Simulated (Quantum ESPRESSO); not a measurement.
# AlN under biaxial strain, [001] free, part 2 of 3

How do the gap, the valleys and the masses of AlN change in a film strained to its substrate, grown along [001]? The cell was relaxed beforehand at this level; its volume lies 1.7 % over that of the starting entry.

Quantum ESPRESSO 7.5; DFT PBE, spin-orbit coupling, plane waves, PseudoDojo fully relativistic norm-conserving pseudopotentials, table fr-pbe-0.4-standard.

So far, gap (eV): step 4 (band edges, strain +0 %) 4.05; step 6 (strain -0.005) 4.15; step 8 (strain 0.005) 3.95.

The database entry behind the starting cell differs from later determinations by our own check (inner coordinate u about 0.002 short), so it need not match the best structure at ambient conditions.

### 9. Cell, strain -1 %

The cell differs from the one that the last finished run ended in (a 3.144 → 3.097 Å, b 3.144 → 3.097 Å, c 5.001 → 5.042 Å).

Input file relax.in:

```
&control
   calculation = 'relax'
   prefix = 'x'
   outdir = './tmp'
   pseudo_dir = './pseudo'
   tprnfor = .true.
   tstress = .true.
   forc_conv_thr = 1.5d-04
   etot_conv_thr = 1.0d-06
   nstep = 40
/
&system
   ibrav = 0
   nat = 4
   ntyp = 2
   ecutwfc = 84.0
   occupations = 'smearing'
   smearing = 'gaussian'
   degauss = 0.001
   noncolin = .true.
   lspinorb = .true.
/
&electrons
   conv_thr = 1.0d-10
   mixing_beta = 0.7
   electron_maxstep = 100
/
&ions
/
ATOMIC_SPECIES
 Al     26.9815  Al.upf
 N      14.0070  N.upf
CELL_PARAMETERS angstrom
     3.097472442    0.000000000    0.000000000
    -1.548736221    2.682489822    0.000000000
     0.000000000    0.000000000    5.041534466
ATOMIC_POSITIONS crystal
 Al     0.333333333   0.666666667  -0.000791410
 Al     0.666666667   0.333333333   0.499208590
 N      0.333333333   0.666666667   0.380791410
 N      0.666666667   0.333333333   0.880791410
K_POINTS automatic
 6 6 4 0 0 0
```

On the command line:

```bash
$ OMP_NUM_THREADS=1 mpirun -n 8 pw.x -nk 8 -in relax.in > relax.out
```

What it wrote:

```text
[banner, memory and clock lines left out]
Program PWSCF v.7.5

     Message from routine setup:
     using ibrav=0 with symmetry is DISCOURAGED, use correct ibrav instead

     G-vector sticks info

     bravais-lattice index     =            0
     lattice parameter (alat)  =       5.8534  a.u.
     unit-cell volume          =     282.6864 (a.u.)^3
     number of atoms/cell      =            4
     number of atomic types    =            2
[...]
(criteria: energy <  1.0E-06 Ry, force <  1.5E-04 Ry/Bohr)

     End of BFGS Geometry Optimization

     Final energy             =     -51.1750616184 Ry

     File ./tmp/x.bfgs deleted, as requested
Begin final coordinates

ATOMIC_POSITIONS (crystal)
[...]
N                0.3333333330        0.6666666670        0.3794291522
N                0.6666666670        0.3333333330        0.8794291522
End final coordinates

     XML data file, charge density, pseudopotentials, collected wavefunctions
[key lines of the parts left out:]
!    total energy              =     -51.17506162 Ry
the Fermi energy is     8.5317 ev
convergence has been achieved in   5 iterations
```

Wall time 28 s (8 MPI ranks of Intel Xeon at 2.60GHz (Ice Lake), shared host); peak memory 0.19 GiB.

The steps of the relaxation:

```csv
step,energy less that of the first step (eV),largest force (eV/Å)
1,0.0000,0.1693
2,-0.0018,0.0850
3,-0.0024,0.0033
4,-0.0024,0.0001
```

With a free strain of +0.53 %, built into this cell, the stress on the free axis is gone.

### 10. Band edges, strain -1 %

Input file bands.in:

```
&control
  verbosity = 'high'
   calculation = 'bands'
   prefix = 'x'
   outdir = './tmp'
   pseudo_dir = './pseudo'
/
&system
  nbnd = 36
   ibrav = 0
   nat = 4
   ntyp = 2
   ecutwfc = 84.0
   occupations = 'smearing'
   smearing = 'gaussian'
   degauss = 0.001
   noncolin = .true.
   lspinorb = .true.
/
&electrons
  diago_full_acc = .true.
  diago_thr_init = 1.0d-9
   conv_thr = 1.0d-10
   mixing_beta = 0.7
   electron_maxstep = 100
/
ATOMIC_SPECIES
 Al     26.9815  Al.upf
 N      14.0070  N.upf
CELL_PARAMETERS angstrom
     3.097472442    0.000000000    0.000000000
    -1.548736221    2.682489822    0.000000000
     0.000000000    0.000000000    5.041534466
ATOMIC_POSITIONS crystal
 Al     0.333333333   0.666666667   0.000570848
 Al     0.666666667   0.333333333   0.500570848
 N      0.333333333   0.666666667   0.379429152
 N      0.666666667   0.333333333   0.879429152
K_POINTS crystal
 106
   0.000000000  0.000000000  0.000000000 1
   0.003943824 -0.001971912  0.000000000 1
   0.000000000  0.003415452  0.000000000 1
   0.000000000  0.000000000  0.006419081 1
   0.002788705  0.001020737  0.000000000 1
   0.002788705 -0.003809442  0.000000000 1
   0.002788705 -0.001394352  0.004538976 1
   0.002788705 -0.001394352 -0.004538976 1
      [... 98 more points cut here ...]
```

On the command line:

```bash
$ OMP_NUM_THREADS=1 mpirun -n 8 pw.x -nk 8 -in bands.in > bands.out
```

What it wrote:

```text
[banner, memory and clock lines left out]
Program PWSCF v.7.5

     Atomic positions and unit cell read from directory:
     ./tmp/x.save/

     Message from routine setup:
     using ibrav=0 with symmetry is DISCOURAGED, use correct ibrav instead

     G-vector sticks info

     bravais-lattice index     =            0
     lattice parameter (alat)  =       5.8534  a.u.
     unit-cell volume          =     282.6864 (a.u.)^3
     number of atoms/cell      =            4
     number of atomic types    =            2
     number of electrons       =        16.00
[...]
21.7103  21.7124  21.7248  21.7252

          k = 0.0000 0.0039 0.0000 (  3693 PWs)   bands (ev):

[...]
21.7103  21.7124  21.7248  21.7252

          k = 0.0000 0.0000 0.0039 (  3693 PWs)   bands (ev):

[...]
21.7187  21.7187  21.7294  21.7294

     [... levels at further points cut ...]
          k = 0.0085-0.0085-0.0085 (  3690 PWs)   bands (ev):

[...]
11.2778  11.2778  13.9121  13.9124  17.5519  17.5522  18.4053  18.4060
    18.4346  18.4347  19.8945  19.8945  20.3212  20.3213  20.3503  20.3503
    21.6533  21.6572  21.7181  21.7185

     XML data file, pseudopotentials, collected wavefunctions
```

Elapsed: 39 s, on 8 MPI ranks; peak memory 0.19 GiB; 5.2 min of CPU time.

Principal masses from central differences at 0.008 and 0.03 1/Å; none where several bands meet, where no mass tensor could be fitted or where the gap at the point is too small for a parabola; 0.04 and 0.08 1/Å away from Γ, extrapolated to zero step, since the plane-wave count jumps with k. Band extrema:

```csv
band,point,k1,k2,k3,valleys in the zone,degeneracy,E - E_VBM (eV),direct gap there (eV),m1 (m_e),m2 (m_e),m3 (m_e),DOS mass of one valley (m_e),conductivity mass (m_e),non-parabolicity (1/eV)
conduction,Γ,0,0,0,1,2,4.255,4.255,0.282,0.307,0.307,0.299,0.298,-
valence,Γ,0,0,0,1,2,0,4.255,0.245,6.77,6.77,2.24,0.686,-
```

The gap is 4.255 eV, +202 meV against the first member of the series.

### 11. Cell, strain +1 %

The cell differs from the one that the last finished run ended in (a 3.097 → 3.160 Å, b 3.097 → 3.160 Å, c 5.042 → 4.987 Å).

relax.in: that of step 9 with these lines changed.

```diff
@@ -33,5 +33,5 @@
 CELL_PARAMETERS angstrom
-     3.097472442    0.000000000    0.000000000
-    -1.548736221    2.682489822    0.000000000
-     0.000000000    0.000000000    5.041534466
+     3.160047642    0.000000000    0.000000000
+    -1.580023821    2.736681536    0.000000000
+     0.000000000    0.000000000    4.987076066
 ATOMIC_POSITIONS crystal
```

On the command line:

```bash
$ OMP_NUM_THREADS=1 mpirun -n 8 pw.x -nk 8 -in relax.in > relax.out
```

What it wrote:

```text
[banner, memory and clock lines left out]
Program PWSCF v.7.5

     Message from routine setup:
     using ibrav=0 with symmetry is DISCOURAGED, use correct ibrav instead

     G-vector sticks info

     bravais-lattice index     =            0
     lattice parameter (alat)  =       5.9716  a.u.
     unit-cell volume          =     291.0452 (a.u.)^3
     number of atoms/cell      =            4
     number of atomic types    =            2
[...]
(criteria: energy <  1.0E-06 Ry, force <  1.5E-04 Ry/Bohr)

     End of BFGS Geometry Optimization

     Final energy             =     -51.1751129669 Ry

     File ./tmp/x.bfgs deleted, as requested
Begin final coordinates

ATOMIC_POSITIONS (crystal)
[...]
N                0.3333333330        0.6666666670        0.3821550153
N                0.6666666670        0.3333333330        0.8821550153
End final coordinates

     XML data file, charge density, pseudopotentials, collected wavefunctions
[key lines of the parts left out:]
!    total energy              =     -51.17511297 Ry
the Fermi energy is     7.9747 ev
convergence has been achieved in   5 iterations
```

The job ended after 31 s (8 MPI ranks; peak memory 0.2 GiB).

With a free strain of -0.55 %, built into this cell, the stress on the free axis is gone.

### 12. Band edges, strain +1 %

Input file bands.in:

```
&control
  verbosity = 'high'
   calculation = 'bands'
   prefix = 'x'
   outdir = './tmp'
   pseudo_dir = './pseudo'
/
&system
  nbnd = 36
   ibrav = 0
   nat = 4
   ntyp = 2
   ecutwfc = 84.0
   occupations = 'smearing'
   smearing = 'gaussian'
   degauss = 0.001
   noncolin = .true.
   lspinorb = .true.
/
&electrons
  diago_full_acc = .true.
  diago_thr_init = 1.0d-9
   conv_thr = 1.0d-10
   mixing_beta = 0.7
   electron_maxstep = 100
/
ATOMIC_SPECIES
 Al     26.9815  Al.upf
 N      14.0070  N.upf
CELL_PARAMETERS angstrom
     3.160047642    0.000000000    0.000000000
    -1.580023821    2.736681536    0.000000000
     0.000000000    0.000000000    4.987076066
ATOMIC_POSITIONS crystal
 Al     0.333333333   0.666666667  -0.002155015
 Al     0.666666667   0.333333333   0.497844985
 N      0.333333333   0.666666667   0.382155015
 N      0.666666667   0.333333333   0.882155015
K_POINTS crystal
 106
   0.000000000  0.000000000  0.000000000 1
   0.004023498 -0.002011749  0.000000000 1
   0.000000000  0.003484451  0.000000000 1
   0.000000000  0.000000000  0.006349742 1
   0.002845042  0.001041358  0.000000000 1
   0.002845042 -0.003886400  0.000000000 1
   0.002845042 -0.001422521  0.004489946 1
   0.002845042 -0.001422521 -0.004489946 1
      [... 98 more points cut here ...]
```

On the command line:

```bash
$ OMP_NUM_THREADS=1 mpirun -n 8 pw.x -nk 8 -in bands.in > bands.out
```

What it wrote:

```text
[banner, memory and clock lines left out]
Program PWSCF v.7.5

     Atomic positions and unit cell read from directory:
     ./tmp/x.save/

     Message from routine setup:
     using ibrav=0 with symmetry is DISCOURAGED, use correct ibrav instead

     G-vector sticks info

     bravais-lattice index     =            0
     lattice parameter (alat)  =       5.9716  a.u.
     unit-cell volume          =     291.0452 (a.u.)^3
     number of atoms/cell      =            4
     number of atomic types    =            2
     number of electrons       =        16.00
[...]
21.0051  21.0068  21.0185  21.0188

          k = 0.0000 0.0040 0.0000 (  3789 PWs)   bands (ev):

[...]
21.0051  21.0068  21.0185  21.0188

          k = 0.0000 0.0000 0.0040 (  3789 PWs)   bands (ev):

[...]
21.0138  21.0138  21.0230  21.0230

     [... levels at further points cut ...]
          k = 0.0087-0.0087-0.0087 (  3785 PWs)   bands (ev):

[...]
10.7572  10.7572  13.0817  13.0820  17.2370  17.2374  17.5947  17.5956
    17.6236  17.6237  19.5529  19.5529  19.5813  19.5813  19.9017  19.9029
    20.9492  20.9519  21.0126  21.0128

     XML data file, pseudopotentials, collected wavefunctions
```

Wall time 40 s (8 MPI ranks); peak memory 0.2 GiB; 5.3 min of CPU time.

Principal masses from central differences at 0.008 and 0.03 1/Å; none where several bands meet, where no mass tensor could be fitted or where the gap at the point is too small for a parabola; 0.04 and 0.08 1/Å away from Γ, extrapolated to zero step, since the plane-wave count jumps with k. Band extrema:

```csv
band,point,k1,k2,k3,valleys in the zone,degeneracy,E - E_VBM (eV),direct gap there (eV),m1 (m_e),m2 (m_e),m3 (m_e),DOS mass of one valley (m_e),conductivity mass (m_e),non-parabolicity (1/eV)
conduction,Γ,0,0,0,1,2,3.852,3.852,0.285,0.289,0.289,0.288,0.288,-
valence,Γ,0,0,0,1,2,0,3.852,0.243,3.91,3.91,1.55,0.647,-
```

The gap is 3.852 eV, -201 meV against the first member of the series.

### 13. Cell, strain -2 %

The cell differs from the one that the last finished run ended in (a 3.160 → 3.066 Å, b 3.160 → 3.066 Å, c 4.987 → 5.067 Å).

relax.in: that of step 11 with these lines changed.

```diff
@@ -33,5 +33,5 @@
 CELL_PARAMETERS angstrom
-     3.160047642    0.000000000    0.000000000
-    -1.580023821    2.736681536    0.000000000
-     0.000000000    0.000000000    4.987076066
+     3.066184841    0.000000000    0.000000000
+    -1.533092420    2.655393965    0.000000000
+     0.000000000    0.000000000    5.067168096
 ATOMIC_POSITIONS crystal
```

On the command line:

```bash
$ OMP_NUM_THREADS=1 mpirun -n 8 pw.x -nk 8 -in relax.in > relax.out
```

What it wrote:

```text
[banner, memory and clock lines left out]
Program PWSCF v.7.5

     Message from routine setup:
     using ibrav=0 with symmetry is DISCOURAGED, use correct ibrav instead

     G-vector sticks info

     bravais-lattice index     =            0
     lattice parameter (alat)  =       5.7942  a.u.
     unit-cell volume          =     278.4128 (a.u.)^3
     number of atoms/cell      =            4
     number of atomic types    =            2
[...]
(criteria: energy <  1.0E-06 Ry, force <  1.5E-04 Ry/Bohr)

     End of BFGS Geometry Optimization

     Final energy             =     -51.1722808553 Ry

     File ./tmp/x.bfgs deleted, as requested
Begin final coordinates

ATOMIC_POSITIONS (crystal)
[...]
N                0.3333333330        0.6666666670        0.3780709796
N                0.6666666670        0.3333333330        0.8780709796
End final coordinates

     XML data file, charge density, pseudopotentials, collected wavefunctions
[key lines of the parts left out:]
!    total energy              =     -51.17228086 Ry
the Fermi energy is     8.8246 ev
convergence has been achieved in   3 iterations
```

It took 35 s on 8 MPI ranks; peak memory 0.2 GiB; 4.7 min of CPU time.

With a free strain of +1.04 %, built into this cell, the stress on the free axis is gone.

### 14. Band edges, strain -2 %

Input file bands.in:

```
&control
  verbosity = 'high'
   calculation = 'bands'
   prefix = 'x'
   outdir = './tmp'
   pseudo_dir = './pseudo'
/
&system
  nbnd = 36
   ibrav = 0
   nat = 4
   ntyp = 2
   ecutwfc = 84.0
   occupations = 'smearing'
   smearing = 'gaussian'
   degauss = 0.001
   noncolin = .true.
   lspinorb = .true.
/
&electrons
  diago_full_acc = .true.
  diago_thr_init = 1.0d-9
   conv_thr = 1.0d-10
   mixing_beta = 0.7
   electron_maxstep = 100
/
ATOMIC_SPECIES
 Al     26.9815  Al.upf
 N      14.0070  N.upf
CELL_PARAMETERS angstrom
     3.066184841    0.000000000    0.000000000
    -1.533092420    2.655393965    0.000000000
     0.000000000    0.000000000    5.067168096
ATOMIC_POSITIONS crystal
 Al     0.333333333   0.666666667   0.001929020
 Al     0.666666667   0.333333333   0.501929020
 N      0.333333333   0.666666667   0.378070980
 N      0.666666667   0.333333333   0.878070980
K_POINTS crystal
 106
   0.000000000  0.000000000  0.000000000 1
   0.003903988 -0.001951994  0.000000000 1
   0.000000000  0.003380953  0.000000000 1
   0.000000000  0.000000000  0.006451719 1
   0.002760536  0.001010426  0.000000000 1
   0.002760536 -0.003770963  0.000000000 1
   0.002760536 -0.001380268  0.004562054 1
   0.002760536 -0.001380268 -0.004562054 1
      [... 98 more points cut here ...]
```

On the command line:

```bash
$ OMP_NUM_THREADS=1 mpirun -n 8 pw.x -nk 8 -in bands.in > bands.out
```

What it wrote:

```text
[banner, memory and clock lines left out]
Program PWSCF v.7.5

     Atomic positions and unit cell read from directory:
     ./tmp/x.save/

     Message from routine setup:
     using ibrav=0 with symmetry is DISCOURAGED, use correct ibrav instead

     G-vector sticks info

     bravais-lattice index     =            0
     lattice parameter (alat)  =       5.7942  a.u.
     unit-cell volume          =     278.4128 (a.u.)^3
     number of atoms/cell      =            4
     number of atomic types    =            2
     number of electrons       =        16.00
[...]
22.0848  22.0869  22.0999  22.1002

          k = 0.0000 0.0039 0.0000 (  3687 PWs)   bands (ev):

[...]
22.0848  22.0869  22.0999  22.1002

          k = 0.0000 0.0000 0.0039 (  3687 PWs)   bands (ev):

[...]
22.0929  22.0929  22.1045  22.1045

     [... levels at further points cut ...]
          k = 0.0085-0.0085-0.0085 (  3687 PWs)   bands (ev):

[...]
11.5397  11.5398  14.3515  14.3518  17.7224  17.7227  18.8329  18.8332
    18.8623  18.8624  19.9280  19.9285  20.7318  20.7319  20.7611  20.7611
    22.0282  22.0323  22.0928  22.0932

     XML data file, pseudopotentials, collected wavefunctions
```

Wall time 39 s (8 MPI ranks); peak memory 0.2 GiB.

Principal masses from central differences at 0.008 and 0.03 1/Å; none where several bands meet, where no mass tensor could be fitted or where the gap at the point is too small for a parabola; 0.04 and 0.08 1/Å away from Γ, extrapolated to zero step, since the plane-wave count jumps with k; none for the valence maximum, since another band lies close below it and the curvature changes within a few kT or between the two step lengths. Band extrema:

```csv
band,point,k1,k2,k3,valleys in the zone,degeneracy,E - E_VBM (eV),direct gap there (eV),m1 (m_e),m2 (m_e),m3 (m_e),DOS mass of one valley (m_e),conductivity mass (m_e),non-parabolicity (1/eV)
conduction,Γ,0,0,0,1,2,4.384,4.384,0.279,0.317,0.317,0.304,0.304,-
valence,Γ,0,0,0,1,2,0,4.384,-,-,-,-,-,-
```

The gap is 4.384 eV, +330 meV against the first member of the series.

### 15. Cell, strain +2 %

The cell differs from the one that the last finished run ended in (a 3.066 → 3.191 Å, b 3.066 → 3.191 Å, c 5.067 → 4.957 Å).

relax.in: that of step 13 with these lines changed.

```diff
@@ -33,5 +33,5 @@
 CELL_PARAMETERS angstrom
-     3.066184841    0.000000000    0.000000000
-    -1.533092420    2.655393965    0.000000000
-     0.000000000    0.000000000    5.067168096
+     3.191335243    0.000000000    0.000000000
+    -1.595667621    2.763777392    0.000000000
+     0.000000000    0.000000000    4.957434647
 ATOMIC_POSITIONS crystal
```

On the command line:

```bash
$ OMP_NUM_THREADS=1 mpirun -n 8 pw.x -nk 8 -in relax.in > relax.out
```

What it wrote:

```text
[banner, memory and clock lines left out]
Program PWSCF v.7.5

     Message from routine setup:
     using ibrav=0 with symmetry is DISCOURAGED, use correct ibrav instead

     G-vector sticks info

     bravais-lattice index     =            0
     lattice parameter (alat)  =       6.0307  a.u.
     unit-cell volume          =     295.0727 (a.u.)^3
     number of atoms/cell      =            4
     number of atomic types    =            2
[...]
(criteria: energy <  1.0E-06 Ry, force <  1.5E-04 Ry/Bohr)

     End of BFGS Geometry Optimization

     Final energy             =     -51.1726420327 Ry

     File ./tmp/x.bfgs deleted, as requested
Begin final coordinates

ATOMIC_POSITIONS (crystal)
[...]
N                0.3333333330        0.6666666670        0.3835502797
N                0.6666666670        0.3333333330        0.8835502797
End final coordinates

     XML data file, charge density, pseudopotentials, collected wavefunctions
[key lines of the parts left out:]
!    total energy              =     -51.17264203 Ry
the Fermi energy is     7.7119 ev
convergence has been achieved in   6 iterations
```

The job ended after 33 s (8 MPI ranks; peak memory 0.2 GiB; 4.3 min of CPU time).

With a free strain of -1.14 %, built into this cell, the stress on the free axis is gone.

(Part 2 of 3 ends here.)

[Launcher and loader lines and one remark on files are left out of these logs.]

[Logs are printed without paths, hosts, clocks, repeated set-up lines and the standing remarks that a program may print on its own settings, such as how far it seeks lower states.]

[Hosts, paths, dates, database ids (printed as entryN), source tags and the programs' standing remarks are cut or masked in the printed files.]
